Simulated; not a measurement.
# The (100) face of bcc Mo (8-atom slab): surface electronic structure, part 2 of 2

Wanted: the bands by layer, the work function or ionisation potential, and valence spectra of the (100) face of bcc Mo (8-atom slab).

DFT, PBEsol, plane-wave PAW, scalar-relativistic; PAW set soft_1.

So far, work function, upper face (eV): step 3 (relaxing the atoms) 3.95.

## Step 4: Layer-resolved bands, DOS and potential (continued)

A(k,E), middle over k along the path and E. Zero: Fermi level.

Ten even steps from '_' (0.03 eV⁻¹) to '@' (4.28 eV⁻¹), each cell a mean:
```
____....__....::==--::::..::--==++====--::..::::::..________
::..__..______..::----::::::--------==------::::..______..::
..::..________....::--==----==--::::----------::::..__..::..
__..::____........::------==--::::--====::::----::::..::..__
....::..______....::--======--::::--==--========--::--::....
..::::--::......::::--##@@##==------::::......::--====::::..
....::------::----++**++==++**++======--::::::::--------::..
::::--==++--==++**++--......--==--::::------....--==--::::::
------==******++==::..______..--==--::::::::::------::::::--
==++++**##@@**==::....______....::----::--==++==--==++**++==
@@@@##**++++**==--::::::::::........--++++++****++==++##@@@@
------==========--::::::::::::......::--::::------==++==----
....::----==++++------::::::::::::::::::------==++**==::....
......::::::::--==--::::::::::--++==--::::::::--++==--......
::::--::::::....::==--::::::--========--::::----::..::--::::
::::..______........----------::..------------..______..::::
______________......................____....________________
________________....__......__....__________________________
__________________....______....____________________________
____________________..........______________________________
____________________________________________________________
____________________________________________________________
```
Columns: k along the path (Å⁻¹) from 0 to 3.41; rows upwards: E (eV) from -7.7 to 0.981.

Peaks of A(k,E) at the labelled points: for each region the eleven nearest the zero at most, each over 6 % of that point's highest, and the highest may be left out; weight and spread sum the levels within three half widths or 0.3 eV, so near peaks share levels. Peaks of the spectral function, the first 40 of 75 rows:

| point | weight on | E (eV) | A (1/eV) | weight near the peak | rms spread of levels (eV) |
| --- | --- | --- | --- | --- | --- |
| M | total | -4.98 | 3.578 | 2 | 0 |
| M | total | -4.16 | 3.941 | 2 | 0 |
| M | total | -3.16 | 10.56 | 8 | 0.156 |
| M | total | -2.26 | 7.705 | 8 | 0.379 |
| M | total | -1.78 | 4.648 | 6 | 0.24 |
| M | total | -0.94 | 3.777 | 2 | 0 |
| M | total | 0.34 | 3.633 | 2 | 0 |
| M | top | -4.98 | 0.462 | 0.229 | 0 |
| M | top | -4.16 | 1.027 | 0.558 | 0 |
| M | top | -3.14 | 1.918 | 1.467 | 0.158 |
| M | top | -2.26 | 2.518 | 2.61 | 0.365 |
| M | top | -1.78 | 1.632 | 2.114 | 0.244 |
| M | top | -0.94 | 1.086 | 0.571 | 0 |
| M | top | 0.34 | 0.773 | 0.399 | 0 |
| M | middle | -4.98 | 1.935 | 1.141 | 0 |
| M | middle | -4.16 | 0.916 | 0.35 | 0 |
| M | middle | -3.18 | 5.175 | 3.793 | 0.141 |
| M | middle | -2.28 | 1.772 | 1.846 | 0.394 |
| M | middle | -1.78 | 1.001 | 1.196 | 0.235 |
| M | middle | -0.94 | 1.126 | 0.599 | 0 |
| M | middle | 0.34 | 1.613 | 0.939 | 0 |
| Γ | total | -6.88 | 1.839 | 1 | 0 |
| Γ | total | -6.06 | 2.111 | 1 | 0 |
| Γ | total | -5.02 | 4.972 | 4 | 0.167 |
| Γ | total | -4.38 | 4.096 | 4 | 0.364 |
| Γ | total | -3.92 | 2.984 | 4 | 0.368 |
| Γ | total | -3.28 | 4.369 | 3 | 0.116 |
| Γ | total | -1.18 | 10.5 | 9 | 0.202 |
| Γ | total | -0.44 | 7.274 | 10 | 0.366 |
| Γ | total | 0.02 | 8.505 | 9 | 0.289 |
| Γ | top | -6.88 | 0.247 | 0.115 | 0 |
| Γ | top | -6.06 | 0.574 | 0.294 | 0 |
| Γ | top | -4.98 | 1.34 | 1.165 | 0.292 |
| Γ | top | -4.36 | 1.097 | 1.066 | 0.359 |
| Γ | top | -3.9 | 0.705 | 1.147 | 0.399 |
| Γ | top | -3.3 | 1.191 | 0.906 | 0.124 |
| Γ | top | -0.92 | 2.06 | 2.587 | 0.317 |
| Γ | top | -0.42 | 2.396 | 3.557 | 0.353 |
| Γ | top | 0 | 3.14 | 3.089 | 0.259 |
| Γ | middle | -6.88 | 0.994 | 0.579 | 0 |

The DOS has structure finer than the step of the table below, so its rows give means over 0.25 eV, whole bins alone (the curve runs from -8.72 to 0.775 eV). Peaks (eV: height): total -3.925: 11.4, -3.125: 13.9, -1.625: 11.7, -0.425: 10.5; Mo 4d -3.925: 9.45, -3.125: 13.0, -1.625: 10.1, -0.425: 9.63; Mo 5s -4.725: 2.17, -3.825: 1.82, -3.325: 1.12, -1.525: 1.33; Mo 5p* -3.125: 0.237, -1.725: 0.378, -0.025: 0.409, 0.375: 0.385.

* holds the states left over by the projection beside any projected weight of its own. DOS against E, zero at the Fermi level; means over each step; values in states/eV/cell:

| E (eV) | total | Mo 4d | Mo 5s | Mo 5p* |
| --- | --- | --- | --- | --- |
| -7.50 | 0 | 0 | 0 | 0 |
| -7.25 | 0.00116 | 0 | 0.00115 | 8.5e-6 |
| -7.00 | 0.0615 | 1.8e-4 | 0.0608 | 5.9e-4 |
| -6.75 | 0.261 | 0.00124 | 0.257 | 0.00321 |
| -6.50 | 0.261 | 0.00294 | 0.254 | 0.00464 |
| -6.25 | 0.452 | 0.00987 | 0.431 | 0.0110 |
| -6.00 | 0.485 | 0.0163 | 0.456 | 0.0130 |
| -5.75 | 0.780 | 0.0498 | 0.705 | 0.0249 |
| -5.50 | 1.02 | 0.181 | 0.806 | 0.0319 |
| -5.25 | 1.83 | 1.03 | 0.761 | 0.0354 |
| -5.00 | 4.94 | 3.44 | 1.42 | 0.0778 |
| -4.75 | 7.41 | 5.28 | 2.01 | 0.125 |
| -4.50 | 7.78 | 6.19 | 1.47 | 0.123 |
| -4.25 | 8.33 | 6.98 | 1.20 | 0.142 |
| -4.00 | 10.2 | 8.61 | 1.40 | 0.180 |
| -3.75 | 9.07 | 7.46 | 1.44 | 0.164 |
| -3.50 | 8.43 | 7.34 | 0.943 | 0.152 |
| -3.25 | 12.9 | 11.7 | 0.970 | 0.219 |
| -3.00 | 13.3 | 12.6 | 0.416 | 0.233 |
| -2.75 | 11.9 | 11.4 | 0.298 | 0.218 |
| -2.50 | 9.95 | 9.44 | 0.307 | 0.198 |
| -2.25 | 8.80 | 8.09 | 0.519 | 0.194 |
| -2.00 | 9.36 | 8.51 | 0.598 | 0.252 |
| -1.75 | 11.2 | 9.87 | 0.946 | 0.363 |
| -1.50 | 10.7 | 9.15 | 1.22 | 0.362 |
| -1.25 | 7.71 | 6.54 | 0.832 | 0.341 |
| -1.00 | 5.77 | 4.72 | 0.735 | 0.317 |
| -0.75 | 6.93 | 5.92 | 0.712 | 0.299 |
| -0.50 | 9.53 | 8.71 | 0.548 | 0.271 |
| -0.25 | 8.85 | 8.09 | 0.497 | 0.261 |
| 0.00 | 6.99 | 6.05 | 0.572 | 0.371 |
| 0.25 | 6.31 | 5.32 | 0.648 | 0.337 |
| 0.50 | 5.88 | 4.99 | 0.583 | 0.310 |

This run's widths, added to any smearing of the DOS itself: Gaussian 0.45 eV, Lorentzian 0.05 eV. Intensity against binding energy, zero at the Fermi level; values in % of the maximum within 13 eV:

| binding energy (eV) | 21.2 eV | 150 eV | 1486.7 eV | 2984.3 eV | 5414.7 eV |
| --- | --- | --- | --- | --- | --- |
| -1.0 | 0.465 | 0.485 | 0.465 | 0.476 | 0.502 |
| -0.5 | 1.50 | 1.58 | 1.50 | 1.53 | 1.59 |
| 0.0 | 31.9 | 33.5 | 31.5 | 31.8 | 32.6 |
| 0.5 | 66.7 | 70.3 | 65.9 | 66.6 | 68.6 |
| 1.0 | 47.8 | 50.4 | 48.8 | 51.2 | 56.7 |
| 1.5 | 72.8 | 75.6 | 74.4 | 77.4 | 84.5 |
| 2.0 | 74.0 | 75.4 | 74.5 | 75.6 | 78.1 |
| 2.5 | 81.5 | 82.1 | 80.8 | 80.3 | 78.7 |
| 3.0 | 99.7 | 99.7 | 99.7 | 99.5 | 98.4 |
| 3.5 | 70.9 | 73.5 | 72.7 | 75.6 | 82.7 |
| 4.0 | 66.4 | 69.3 | 69.4 | 74.0 | 84.9 |
| 4.5 | 51.2 | 54.6 | 55.0 | 60.8 | 74.9 |
| 5.0 | 27.6 | 31.1 | 31.3 | 37.0 | 51.0 |
| 5.5 | 4.08 | 6.52 | 6.25 | 9.82 | 18.7 |
| 6.0 | 0.725 | 2.40 | 2.15 | 4.55 | 10.6 |
| 6.5 | 0.344 | 1.30 | 1.17 | 2.57 | 6.06 |
| 7.0 | 0.208 | 0.520 | 0.479 | 0.936 | 2.08 |
| 7.5 | 0.147 | 0.171 | 0.168 | 0.202 | 0.288 |
| 8.0 | 0.115 | 0.126 | 0.124 | 0.140 | 0.179 |
| 8.5 | 0.0927 | 0.100 | 0.0991 | 0.110 | 0.135 |

Maxima picked by a test of local sharpness, so broad peaks and shoulders can be missing; peaks within 0.45 eV of a curve's cut are left out. Valence peaks, by row:

| photon energy (eV) | binding energy (eV) | height (% of the maximum within 13 eV) | main shell | its share (%) |
| --- | --- | --- | --- | --- |
| 21.2 | 3.95 | 67.03 | Mo 4d | 99.76 |
| 21.2 | 3 | 100 | Mo 4d | 99.89 |
| 21.2 | 1.7 | 78.81 | Mo 4d | 99.77 |
| 21.2 | 0.45 | 68.1 | Mo 4d | 99.82 |
| 150 | 3.9 | 70.08 | Mo 4d | 92.88 |
| 150 | 3 | 100 | Mo 4d | 97.89 |
| 150 | 1.7 | 81.24 | Mo 4d | 95.51 |
| 150 | 0.45 | 71.7 | Mo 4d | 97.01 |
| 1487 | 3.95 | 70.1 | Mo 4d | 94.19 |
| 1487 | 3 | 100 | Mo 4d | 98.27 |
| 1487 | 1.7 | 80.15 | Mo 4d | 96.15 |
| 1487 | 0.45 | 67.04 | Mo 4d | 97.28 |
| 2984 | 3.95 | 74.72 | Mo 4d | 85.77 |
| 2984 | 3.05 | 100 | Mo 4d | 95.12 |
| 2984 | 1.7 | 82.63 | Mo 4d | 90.42 |
| 2984 | 0.45 | 67.64 | Mo 4d | 93.15 |
| 5415 | 3.9 | 85.87 | Mo 4d | 68.48 |
| 5415 | 3.1 | 100 | Mo 4d | 86.62 |
| 5415 | 1.65 | 88.7 | Mo 4d | 76.86 |
| 5415 | 0.45 | 69.27 | Mo 4d | 83.47 |

The planar mean, electrostatic potential oscillates, so the rows of the table below give means over windows of 1.48 Å about each position, cut where the curve ends. Its maxima inside the range that stand out by 2 % of the span (Å: eV): 7.4: -13.1, 8.9: -8.00, 10.5: -10.0, 12.0: -8.90, 13.5: -10.0, 15.1: -8.00, 16.6: -13.1. Its minima: 6.8: -15.8, 8.0: -16.0, 9.8: -15.7, 11.3: -15.7, 12.7: -15.7, 14.2: -15.7, 16.0: -16.0, 17.2: -15.8.

From the Fermi level. Table of planar mean, electrostatic potential by z; means over each step:

z (Å), planar mean, electrostatic potential (eV) and a bar from the least value:
```
     0.74        3.9 ##############################
     2.22        3.9 ##############################
     3.70        3.9 ##############################
     5.18        2.1 ###########################
     6.66      -12.1 ###
     8.14      -13.2 #
     9.62      -12.6 ##
    11.10      -12.9 ##
    12.58      -12.7 ##
    14.06      -12.9 ##
    15.54      -12.2 ###
    17.02      -13.8 
    18.50        0.0 #######################
    19.98        3.8 ##############################
    21.46        3.9 ##############################
    22.94        3.9 ##############################
```

Shapes are the site's partial DOS without matrix elements, which overweights lines from ligand s bands. The intensity, Mo L-beta2 by emission energy less the core level's binding energy, zero at the Fermi level; read off at these points:

emission energy less the core level's binding energy (eV), intensity, Mo L-beta2 (% of the unpolarised maximum) and a bar:
```
    -8.50        5.3 
    -8.00        6.5 
    -7.50        8.1 #
    -7.00       10.6 ##
    -6.50       14.5 ###
    -6.00       21.0 #####
    -5.50       31.8 ########
    -5.00       47.4 #############
    -4.50       64.6 ###################
    -4.00       79.7 ########################
    -3.50       91.8 ###########################
    -3.00       99.2 ##############################
    -2.82      100.0 ##############################
    -2.50       99.0 ##############################
    -2.00       93.8 ############################
    -1.50       85.7 #########################
    -1.00       75.4 ######################
    -0.50       63.6 ##################
     0.00       47.7 #############
     0.50       31.5 ########
     1.00       20.6 #####
```

Shapes are the site's partial DOS without matrix elements, which overweights lines from ligand s bands. Emission peaks, by row:

| line | energy (eV) | height (%) |
| --- | --- | --- |
| Mo L-beta2 | -2.8 | 100 |

Recipe: projected DOS times atomic cross section and asymmetry factor (linear light, 10° from the polarisation), occupied states only, Fermi edge at 77 K, a Lorentzian width of 0.05 eV growing by 0 eV per eV of binding energy, and a resolution of 0.45 eV. Each atom is damped by exp[−depth/(λ cos θ)], θ = 0° from the normal, λ from the universal curve. Curves are cut 10 eV under the photon energy, above any shell that the free atom's threshold puts out of reach, or at the lower edge of the window: 8.8 eV at 21.2 eV, 8.8 eV at 150 eV, 8.8 eV at 1486.7 eV, 8.8 eV at 2984.3 eV and 8.8 eV at 5414.7 eV. A star in tables and legends marks shells that hold the states left over by the projection (1.2 % of the filled ones), a stand-in for orbitals that the files don't project on. Matrix elements of the solid and inelastic losses aren't modelled, nor non-dipole terms, which matter above 3 keV.

Share of each shell in the spectrum's area (%), by photon energy:

| shell | 21.2 eV | 150 eV | 1486.7 eV | 2984.3 eV | 5414.7 eV |
| --- | --- | --- | --- | --- | --- |
| Mo 5s | 0.1 | 5.4 | 4.5 | 11.3 | 26.0 |
| Mo 4d | 99.8 | 94.4 | 95.2 | 88.1 | 73.1 |

Cross sections used, in Mb an electron:

| shell | 21.2 eV | 150 eV | 1486.7 eV | 2984.3 eV | 5414.7 eV |
| --- | --- | --- | --- | --- | --- |
| Mo 5s | 0.022 | 0.0084 | 2.2e-4 | 5.9e-5 | 1.8e-5 |
| Mo 4d | 5.0 | 0.047 | 8.4e-4 | 9.3e-5 | 1.1e-5 |

Regions along c: top from 15.1 to 21.3 Å, middle from 9.8 to 14.2 Å.

States with weight above 0.08 nearest the zero at M of the zone, within the window kept, -6.9 to 1.1 eV (levels that the program groups as degenerate share a row):

| E (eV) | weight, total | weight, top | weight, middle |
| --- | --- | --- | --- |
| -4.16 | 2.00 | 0.56 | 0.35 |
| -3.23 | 2.00 | 0.11 | 1.50 |
| -3.17 | 2.00 | 0.33 | 0.81 |
| -3.13 | 2.00 | 0.53 | 0.84 |
| -2.83 | 2.00 | 0.50 | 0.65 |
| -2.28 | 2.00 | 0.67 | 0.37 |
| -2.25 | 2.00 | 0.69 | 0.45 |
| -1.76 | 2.00 | 0.75 | 0.37 |
| -0.93 | 2.00 | 0.57 | 0.60 |
| 0.35 | 2.00 | 0.40 | 0.94 |

States with weight above 0.08 nearest the zero at Γ of the zone, within the window kept, -6.9 to 1.1 eV (levels that the program groups as degenerate share a row):

| E (eV) | weight, total | weight, top | weight, middle |
| --- | --- | --- | --- |
| -1.17 | 2.00 | 0.32 | 0.82 |
| -1.05 | 1.00 | 0.37 | 0.10 |
| -0.87 | 2.00 | 0.61 | 0.50 |
| -0.52 | 1.00 | 0.29 | 0.41 |
| -0.42 | 2.00 | 0.73 | 0.39 |
| -0.04 | 1.00 | 0.29 | 0.37 |
| -0.02 | 1.00 | 0.49 | 0.01 |
| -0.01 | 1.00 | 0.49 | 0.00 |
| 0.15 | 2.00 | 0.65 | 0.49 |
| 0.38 | 1.00 | 0.14 | 0.44 |

States with weight above 0.08 nearest the zero at X of the zone, within the window kept, -6.9 to 1.1 eV (levels that the program groups as degenerate share a row):

| E (eV) | weight, total | weight, top | weight, middle |
| --- | --- | --- | --- |
| -3.24 | 2.00 | 0.28 | 1.09 |
| -3.17 | 2.00 | 0.69 | 0.44 |
| -2.70 | 2.00 | 0.63 | 0.33 |
| -2.65 | 2.00 | 0.30 | 0.95 |
| -1.92 | 2.00 | 0.60 | 0.33 |
| -1.84 | 2.00 | 0.62 | 0.72 |
| -0.73 | 2.00 | 0.61 | 0.67 |
| -0.70 | 2.00 | 0.44 | 0.71 |
| 0.12 | 2.00 | 0.35 | 0.95 |
| 0.47 | 2.00 | 0.56 | 0.61 |

The largest force component on a free atom is 0.072 eV/Å, so the geometry isn't quite at rest for these settings. At the Fermi level the DOS is 7.03 states/eV a cell, and on the broadened curves Mo 4d holds 86 % of the total there.

## Step 5: Results

| Property | Result |
| --- | --- |
| work function | 3.94 eV |
| states held at the top | -0.01 eV at Γ (49 % on each face); -0.02 eV at Γ (49 % on each face) |
| Mo 4d centre of the filled part above −10 eV, from the plotted curve, middle | -2.73 eV |
| Mo 4d centre of the filled part above −10 eV, from the plotted curve, layer 1 | -1.86 eV |
| Mo 4d centre of the filled part above −10 eV, from the plotted curve, layer 3 | -2.72 eV |

**Reading.** The Fermi level of the (100) face of bcc Mo (8-atom slab) lies 3.94 eV below the vacuum. 2 levels of weight over 0.3 between −3.0 and 1.1 eV at the labelled points keep to the outer layers (over 36 % in the top region, under 6 % in the middle), as surface states do (in so thin a slab a quantum-well level with a node in the middle can look the same); of these the nearest to the zero is at -0.01 eV (Γ). In the main run, from 1486.7 eV towards hard X-rays the Mo 5s share grows by 22 points, as its cross section falls more slowly with photon energy than those of the shells it gains on. Small or evenly spaced maxima in the DOS and spectra can be ripples of the k-mesh or the slab's few quantum-well levels. The slab's own atoms span 10.5 Å, so bulk bands appear as a few quantum-well levels, and states of the two faces can mix.

Measured cost of the runs behind these results (PBEsol, Mo, cutoff 420 eV), all on 4 threads of Intel Xeon at 2.50GHz (Skylake/Cascade Lake), shared host:

| run | atoms | k-mesh | wall time |
| --- | --- | --- | --- |
| SCF | 1 | 10×10×10 | 0.98 s |
| relaxation of atoms | 8 | 10×10×1 | 56 s |
| SCF, states at listed k-points and DOS | 8 | 12×12×1 | 36 s |

[Logs are printed without paths, hosts, clocks, repeated set-up lines and the standing remarks that a program may print on its own settings, such as how far it seeks lower states.]

[Hosts, paths, dates, database ids (printed as entryN), source tags and the programs' standing remarks are cut or masked in the printed files.]

[Maps of the electrostatic potential energy from the program leave out the sawtooth potential of an applied field or a dipole correction, so their vacuum need not be flat; work functions include it.]
